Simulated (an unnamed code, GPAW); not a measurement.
# Accuracy in the optics of NaCoCl3 (model structure)

Settings are changed, step by step, from a base run on NaCoCl3 (model structure). The cell was made here by substitution or stacking, whether or not such a phase is known. It was built so: All F replaced by Cl and K replaced by Na in the Pm-3m structure of KCoF3. The cell is first relaxed with the unnamed code.

Calculated with GPAW 26.7.0; DFT, RPBE, plane-wave PAW (GPAW data sets), scalar-relativistic, RPA, optical limit.

This is a report of a sequence of runs, with most program output left out.

**1. Starting point**

The structure is cubic, space group Pm-3m (No. 221). The conventional cell has a = 4.789 Å, b = 4.789 Å, c = 4.789 Å, α = 90.00°, β = 90.00°, γ = 90.00°. Co has 6 Cl at 2.39 Å nearest. Cl has 2 Co at 2.39 Å and 4 Na at 3.39 Å nearest. Na has 12 Cl at 3.39 Å nearest. All F replaced by Cl and K replaced by Na in the Pm-3m structure of KCoF3. Farther neighbours and most contacts between anions are not listed.

**2. Relaxation**

The structure was built or cut out here, so it is relaxed before any spectrum is computed.

This step: DFT, RPBE, plane-wave PAW, default files, scalar-relativistic, relaxation (unnamed code).

input.yaml

```yaml
crystal:
  lattice:
    - [4.7891244, 0.0, 0.0]
    - [0.0, 4.7891244, 0.0]
    - [0.0, 0.0, 4.7891244]
  atoms:
    - { symbol: Co, position: [0.5, 0.5, 0.5], spin: 2.0 }
    - { symbol: Cl, position: [0.5, 0.5, 0.0] }
    - { symbol: Cl, position: [0.5, 0.0, 0.5] }
    - { symbol: Cl, position: [0.0, 0.5, 0.5] }
    - { symbol: Na, position: [0.0, 0.0, 0.0] }
magnetization:
  spin_polarized: true
kpoints:
  mp_grid: { grid: [5, 5, 5] }
scf:
  occupations: { method: fermi_dirac, width: 0.05 }
hamiltonian:
  xc: rpbe
output:
  forces: true
  stress: true
relax:
  f_tol: 0.02
  max_steps: 50
  cell: {}
```

The run is started by

```console
dft run input.yaml --threads 1 --pin off --max-ram 4096MiB --backend cpu --events-out ev --progress --plain --runs-dir out
```

The job ended after 42 s (1 thread of Arm Neoverse V2, shared host; peak memory 0.4 GiB).

Step by step:

| step | energy less that of the first step (eV) | largest force component (eV/Å) | pressure (GPa) | volume (Å³) |
| --- | --- | --- | --- | --- |
| 1 | 0.0000 | 0.0000 | 1.81 | 109.84 |
| 2 | -0.0210 | 0.0000 | 0.90 | 112.41 |
| 3 | -0.0293 | 0.0000 | 0.28 | 115.05 |
| 4 | -0.0364 | 0.0000 | 0.79 | 116.71 |
| 5 | -0.0437 | 0.0000 | -0.11 | 120.27 |
| 6 | -0.0439 | 0.0000 | 0.01 | 119.83 |
| 7* | -0.0459 | 0.0000 | 0.03 | 119.83 |

Relaxation steps marked * repeat the geometry before them on a plane-wave basis chosen anew for their cell, so energy and pressure can jump there.

The run keeps the 48 symmetry operations that it works with, so distortions that break them were not tested.

| conventional cell, symmetrised | before | after | change |
| --- | --- | --- | --- |
| a (Å) | 4.789 | 4.930 | +2.9 % |
| b (Å) | 4.789 | 4.930 | +2.9 % |
| c (Å) | 4.789 | 4.930 | +2.9 % |
| volume (Å³/atom) | 21.97 | 23.97 | +9.1 % |

Final coordinates:

```cif
data_structure
_symmetry_space_group_name_H-M 'P 1'
_symmetry_Int_Tables_number 1
_cell_length_a 4.9301
_cell_length_b 4.9301
_cell_length_c 4.9301
_cell_angle_alpha 90.000
_cell_angle_beta 90.000
_cell_angle_gamma 90.000
_cell_volume 119.83
loop_
_atom_site_label
_atom_site_type_symbol
_atom_site_fract_x
_atom_site_fract_y
_atom_site_fract_z
_atom_site_occupancy
Co1 Co 0.50000 0.50000 0.50000 1
Cl2 Cl 0.50000 0.50000 0.00000 1
Cl3 Cl 0.50000 0.00000 0.50000 1
Cl4 Cl 0.00000 0.50000 0.50000 1
Na5 Na 0.00000 0.00000 0.00000 1
```

The relaxation ends with a pressure of 0.03 GPa.

**3. Ground state**

First the ground state: is it a metal or has it a gap?

This step: DFT, RPBE, plane-wave PAW (GPAW data sets), scalar-relativistic, ground state (GPAW 26.7.0).

gs.py

```python
from ase import Atoms
from ase.dft.bandgap import bandgap
from gpaw import GPAW, PW, FermiDirac

atoms = Atoms(['Co', 'Cl', 'Cl', 'Cl', 'Na'],
              cell=[[4.93005687, 0.00000000, 0.00000000],
                    [0.00000000, 4.93005687, 0.00000000],
                    [0.00000000, 0.00000000, 4.93005687]],
              scaled_positions=[[0.50000000, 0.50000000, 0.50000000],
                                [0.50000000, 0.50000000, 1.00000000],
                                [0.50000000, 1.00000000, 0.50000000],
                                [0.00000000, 0.50000000, 0.50000000],
                                [1.00000000, 1.00000000, 1.00000000]],
              pbc=[True, True, True])
atoms.set_initial_magnetic_moments([2.0, 0.0, 0.0, 0.0, 0.0])
atoms.calc = GPAW(mode=PW(500), xc='RPBE', kpts={'size': (5, 5, 5), 'gamma': True},
                  occupations=FermiDirac(0.05), maxiter=150, txt='gs.txt')
print('energy (eV)', atoms.get_potential_energy())
print('Fermi level (eV)', atoms.calc.get_fermi_level())
print('valence electrons', atoms.calc.get_number_of_electrons())
print('gap (eV)', bandgap(atoms.calc, output=None)[0])
print('direct gap (eV)', bandgap(atoms.calc, direct=True, output=None)[0])
print('moments', atoms.get_magnetic_moments().round(3).tolist())
atoms.calc.write('gs.gpw')
```

The run is started by

```console
OMP_NUM_THREADS=1 python gs.py
```

Numbers from this step:

```
energy       : -18.18 eV
Fermi energy : 2.014 eV
electrons    : 37
site moments : 2.484, 0.062, 0.062, 0.062, 0 μB
```

There are states at the Fermi level within the smearing, so the occupations stay smeared and the carriers get a Drude term.

**4. Bands for the response**

The response needs many more empty bands than the density does.

This step: DFT, RPBE, plane-wave PAW (GPAW data sets), scalar-relativistic, bands at fixed density (GPAW 26.7.0).

nscf.py

```python
from ase.dft.bandgap import bandgap
from gpaw import GPAW, FermiDirac

calc = GPAW('gs.gpw').fixed_density(kpts={'size': (8, 8, 8), 'gamma': True}, nbands=65, convergence={'bands': 59},
                                    occupations=FermiDirac(0.05), txt='nscf.txt')
print('gap (eV)', bandgap(calc, output=None)[0])
print('direct gap (eV)', bandgap(calc, direct=True, output=None)[0])
print('top band over the Fermi level (eV)', min(calc.get_eigenvalues(kpt=k)[58] for k in range(len(calc.get_ibz_k_points()))) - calc.get_fermi_level())
calc.write('full.gpw', mode='all')
```

The run is started by

```console
OMP_NUM_THREADS=1 python nscf.py
```

**5. Dielectric function, RPA**

Local fields let the induced charge screen the field inside the cell, which as a rule lowers ε, most along directions where the density is uneven.

This step: DFT, RPBE, plane-wave PAW (GPAW data sets), scalar-relativistic, RPA, optical limit (GPAW 26.7.0).

df.py

```python
from gpaw.response.df import DielectricFunction

df = DielectricFunction('full.gpw', frequencies={'type': 'nonlinear', 'domega0': 0.03, 'omega2': 8},
                        ecut=30,
                        eta=0.05,
                        nbands=59,
                        rate=0.05,
                        txt='df.txt')
for direction in ['x']:
    df.get_dielectric_function(xc='RPA', direction=direction, filename=f'df_{direction}.csv')
```

The run is started by

```console
OMP_NUM_THREADS=1 python df.py
```

The Im ε, E ∥ x has structure finer than the step of the table below, so its rows give means over 0.5 eV, whole bins alone (the curve runs from 0.305 to 22.9 eV). Peaks (eV: height): 4.52: 2.73, 5.03: 2.39, 5.61: 1.81, 5.87: 2.46, 8.52: 2.62, 10.31: 2.76, 11.63: 2.01.

Sum at mesh points, not converged in k. The Im ε, E ∥ x by photon energy; means over each step:

| photon energy (eV) | Im ε, E ∥ x |
| --- | --- |
| 1.0 | 0.680 |
| 1.5 | 1.02 |
| 2.0 | 0.403 |
| 2.5 | 1.03 |
| 3.0 | 0.970 |
| 3.5 | 0.414 |
| 4.0 | 0.329 |
| 4.5 | 1.92 |
| 5.0 | 1.83 |
| 5.5 | 1.65 |
| 6.0 | 2.06 |
| 6.5 | 1.83 |
| 7.0 | 1.42 |
| 7.5 | 1.57 |
| 8.0 | 1.93 |
| 8.5 | 2.41 |
| 9.0 | 2.17 |
| 9.5 | 2.40 |
| 10.0 | 2.40 |
| 10.5 | 2.58 |
| 11.0 | 1.94 |
| 11.5 | 1.84 |
| 12.0 | 1.86 |
| 12.5 | 1.65 |
| 13.0 | 1.37 |
| 13.5 | 1.20 |
| 14.0 | 1.01 |
| 14.5 | 1.08 |
| 15.0 | 1.14 |
| 15.5 | 1.17 |
| 16.0 | 1.02 |
| 16.5 | 0.779 |
| 17.0 | 0.888 |
| 17.5 | 0.859 |
| 18.0 | 0.726 |
| 18.5 | 0.627 |
| 19.0 | 0.591 |
| 19.5 | 0.543 |
| 20.0 | 0.547 |
| 20.5 | 0.526 |
| 21.0 | 0.449 |
| 21.5 | 0.500 |
| 22.0 | 0.455 |
| 22.5 | 0.442 |

**6. Local-field cutoff, 15 eV**

Local fields come from the short-wavelength part of the response; the cutoff sets how many plane waves describe it.

Changes to df.py since step 5:

```diff
@@ -3,3 +3,3 @@
 df = DielectricFunction('full.gpw', frequencies={'type': 'nonlinear', 'domega0': 0.03, 'omega2': 8},
-                        ecut=30,
+                        ecut=15,
                         eta=0.05,
```

The run is started by

```console
OMP_NUM_THREADS=1 python df.py
```

The local-field cutoff is low, so local fields may not be converged.

The Im ε has structure finer than the step of the table below, so its rows give means over 0.5 eV, whole bins alone (the curve runs from 0.305 to 22.9 eV). Peaks (eV: height): base run 4.52: 2.73, 5.03: 2.39, 5.61: 1.81, 5.87: 2.46, 8.52: 2.62, 10.31: 2.76, 11.63: 2.01; local-field cutoff, 15 eV 2.51: 1.80, 4.52: 2.86, 5.03: 2.48, 5.87: 2.43, 8.52: 2.87, 10.31: 3.63, 11.56: 2.80.

The runs together. Table of Im ε by photon energy; means over each step:

| photon energy (eV) | base run | local-field cutoff, 15 eV |
| --- | --- | --- |
| 1.0 | 0.680 | 0.690 |
| 1.5 | 1.02 | 1.04 |
| 2.0 | 0.403 | 0.417 |
| 2.5 | 1.03 | 1.08 |
| 3.0 | 0.970 | 0.977 |
| 3.5 | 0.414 | 0.415 |
| 4.0 | 0.329 | 0.341 |
| 4.5 | 1.92 | 2.00 |
| 5.0 | 1.83 | 1.88 |
| 5.5 | 1.65 | 1.63 |
| 6.0 | 2.06 | 2.04 |
| 6.5 | 1.83 | 1.82 |
| 7.0 | 1.42 | 1.42 |
| 7.5 | 1.57 | 1.62 |
| 8.0 | 1.93 | 2.05 |
| 8.5 | 2.41 | 2.65 |
| 9.0 | 2.17 | 2.55 |
| 9.5 | 2.40 | 2.95 |
| 10.0 | 2.40 | 3.12 |
| 10.5 | 2.58 | 3.38 |
| 11.0 | 1.94 | 2.57 |
| 11.5 | 1.84 | 2.61 |
| 12.0 | 1.86 | 2.54 |
| 12.5 | 1.65 | 2.11 |
| 13.0 | 1.37 | 1.65 |
| 13.5 | 1.20 | 1.58 |
| 14.0 | 1.01 | 1.33 |
| 14.5 | 1.08 | 1.51 |
| 15.0 | 1.14 | 1.44 |
| 15.5 | 1.17 | 1.47 |
| 16.0 | 1.02 | 1.15 |
| 16.5 | 0.779 | 1.01 |
| 17.0 | 0.888 | 1.15 |
| 17.5 | 0.859 | 0.970 |
| 18.0 | 0.726 | 0.815 |
| 18.5 | 0.627 | 0.712 |
| 19.0 | 0.591 | 0.708 |
| 19.5 | 0.543 | 0.645 |
| 20.0 | 0.547 | 0.623 |
| 20.5 | 0.526 | 0.504 |
| 21.0 | 0.449 | 0.483 |
| 21.5 | 0.500 | 0.529 |
| 22.0 | 0.455 | 0.462 |
| 22.5 | 0.442 | 0.475 |

**7. Fewer bands**

Against step 5, at the same geometry, the band count changes.

How many empty bands does the window need?

Changes to df.py since step 6:

```diff
@@ -3,5 +3,5 @@
 df = DielectricFunction('full.gpw', frequencies={'type': 'nonlinear', 'domega0': 0.03, 'omega2': 8},
-                        ecut=15,
+                        ecut=30,
                         eta=0.05,
-                        nbands=59,
+                        nbands=32,
                         rate=0.05,
```

The run is started by

```console
OMP_NUM_THREADS=1 python df.py
```

Numbers from this step:

| Property | Result |
| --- | --- |
| centre of weight of the strongest loss peak in the window | 0.7510 eV |

The runs together. The Im ε by photon energy; read off at these points:

| photon energy (eV) | base run | fewer bands |
| --- | --- | --- |
| 0.50 | 1.73 | 1.73 |
| 1.00 | 0.659 | 0.662 |
| 1.50 | 1.35 | 1.35 |
| 2.00 | 0.367 | 0.365 |
| 2.50 | 1.60 | 1.60 |
| 3.00 | 0.869 | 0.858 |
| 3.50 | 0.530 | 0.519 |
| 4.00 | 0.223 | 0.219 |
| 4.50 | 2.64 | 2.57 |
| 5.00 | 2.27 | 2.24 |
| 5.50 | 1.44 | 1.44 |
| 5.87 | 2.45 | 2.45 |
| 6.00 | 2.18 | 2.19 |
| 6.50 | 1.72 | 1.72 |
| 7.00 | 1.28 | 1.28 |
| 7.50 | 1.71 | 1.69 |
| 8.00 | 1.77 | - |
| 8.50 | 2.61 | - |
| 9.00 | 2.16 | - |
| 9.50 | 2.49 | - |
| 10.00 | 2.40 | - |
| 10.31 | 2.76 | - |
| 10.50 | 2.62 | - |
| 11.00 | 1.68 | - |
| 11.50 | 1.90 | - |
| 12.00 | 1.95 | - |
| 12.50 | 1.65 | - |
| 13.00 | 1.43 | - |
| 13.50 | 1.21 | - |
| 14.00 | 0.966 | - |
| 14.50 | 1.11 | - |
| 15.00 | 1.17 | - |
| 15.50 | 1.22 | - |
| 16.00 | 1.01 | - |
| 16.50 | 0.756 | - |
| 17.00 | 0.901 | - |
| 17.50 | 0.910 | - |
| 18.00 | 0.745 | - |
| 18.50 | 0.636 | - |
| 19.00 | 0.594 | - |
| 19.50 | 0.535 | - |
| 20.00 | 0.555 | - |
| 20.50 | 0.533 | - |
| 21.00 | 0.433 | - |
| 21.50 | 0.514 | - |
| 22.00 | 0.455 | - |
| 22.50 | 0.444 | - |

The most distinct maxima of the Im ε (base run) lie at 4.52, 5.03, 5.87, 8.52 and 10.31 eV, the highest at 10.3 eV. 

**8. Tetrahedron sum**

Another way to do the sum over the zone.

Changes to df.py since step 7:

```diff
@@ -5,3 +5,4 @@
                         eta=0.05,
-                        nbands=32,
+                        nbands=59,
+                        integrationmode='tetrahedron integration',
                         rate=0.05,
```

The run is started by

```console
OMP_NUM_THREADS=1 python df.py
```

The tetrahedron sum gives smoother curves; where it departs from the point sum, at least one of the two isn't converged on this mesh.

The Im ε has structure finer than the step of the table below, so its rows give means over 0.5 eV, whole bins alone (the curve runs from 0.305 to 22.9 eV). Peaks (eV: height): base run 4.52: 2.73, 5.03: 2.39, 5.61: 1.81, 5.87: 2.46, 8.52: 2.62, 10.31: 2.76, 11.63: 2.01; tetrahedron sum 1.45: 1.36, 4.56: 2.43, 5.03: 2.00, 6.18: 2.40, 8.64: 2.47, 10.66: 2.65, 11.94: 2.03.

The runs together. The Im ε by photon energy; means over each step:

| photon energy (eV) | base run | tetrahedron sum |
| --- | --- | --- |
| 1.0 | 0.680 | 0.739 |
| 1.5 | 1.02 | 1.03 |
| 2.0 | 0.403 | 0.390 |
| 2.5 | 1.03 | 1.05 |
| 3.0 | 0.970 | 0.954 |
| 3.5 | 0.414 | 0.462 |
| 4.0 | 0.329 | 0.307 |
| 4.5 | 1.92 | 1.79 |
| 5.0 | 1.83 | 1.79 |
| 5.5 | 1.65 | 1.73 |
| 6.0 | 2.06 | 2.11 |
| 6.5 | 1.83 | 1.77 |
| 7.0 | 1.42 | 1.48 |
| 7.5 | 1.57 | 1.54 |
| 8.0 | 1.93 | 1.97 |
| 8.5 | 2.41 | 2.43 |
| 9.0 | 2.17 | 2.22 |
| 9.5 | 2.40 | 2.45 |
| 10.0 | 2.40 | 2.45 |
| 10.5 | 2.58 | 2.58 |
| 11.0 | 1.94 | 1.91 |
| 11.5 | 1.84 | 1.79 |
| 12.0 | 1.86 | 1.89 |
| 12.5 | 1.65 | 1.61 |
| 13.0 | 1.37 | 1.41 |
| 13.5 | 1.20 | 1.16 |
| 14.0 | 1.01 | 1.03 |
| 14.5 | 1.08 | 1.07 |
| 15.0 | 1.14 | 1.18 |
| 15.5 | 1.17 | 1.16 |
| 16.0 | 1.02 | 1.03 |
| 16.5 | 0.779 | 0.798 |
| 17.0 | 0.888 | 0.868 |
| 17.5 | 0.859 | 0.865 |
| 18.0 | 0.726 | 0.724 |
| 18.5 | 0.627 | 0.623 |
| 19.0 | 0.591 | 0.583 |
| 19.5 | 0.543 | 0.564 |
| 20.0 | 0.547 | 0.538 |
| 20.5 | 0.526 | 0.518 |
| 21.0 | 0.449 | 0.467 |
| 21.5 | 0.500 | 0.481 |
| 22.0 | 0.455 | 0.457 |
| 22.5 | 0.442 | 0.442 |

**9. What came out**

The carriers' damping of 0.05 eV is typed, not computed; it shapes the response at the lowest energies. The magnetic state comes from one start and need not be the lowest. The curves end at 23 eV, about where the summed bands run out. In this version of GPAW the matrix elements of the optical limit are incomplete, which can lower ε − 1 by up to a tenth where first-row anions or d states rule, and shift it by more in d metals. GPAW's carrier term has the form −ωp²/(ω + i·rate)², which damps like twice the rate and fails at low energy, so the curves leave the lowest energies out. In the base run the sum runs over mesh points 0.16 Å⁻¹ apart with no interpolation, so peaks are partly noise of the mesh, and the Drude plasma energy, a sum over the Fermi surface, isn't converged.

[Machine, clock and banner lines and Python warnings are left out of the logs.]

[Logs are printed without paths, hosts, clocks, repeated set-up lines and the standing remarks that a program may print on its own settings, such as how far it seeks lower states.]

[Hosts, paths, dates, database ids (printed as entryN), source tags and the programs' standing remarks are cut or masked in the printed files.]
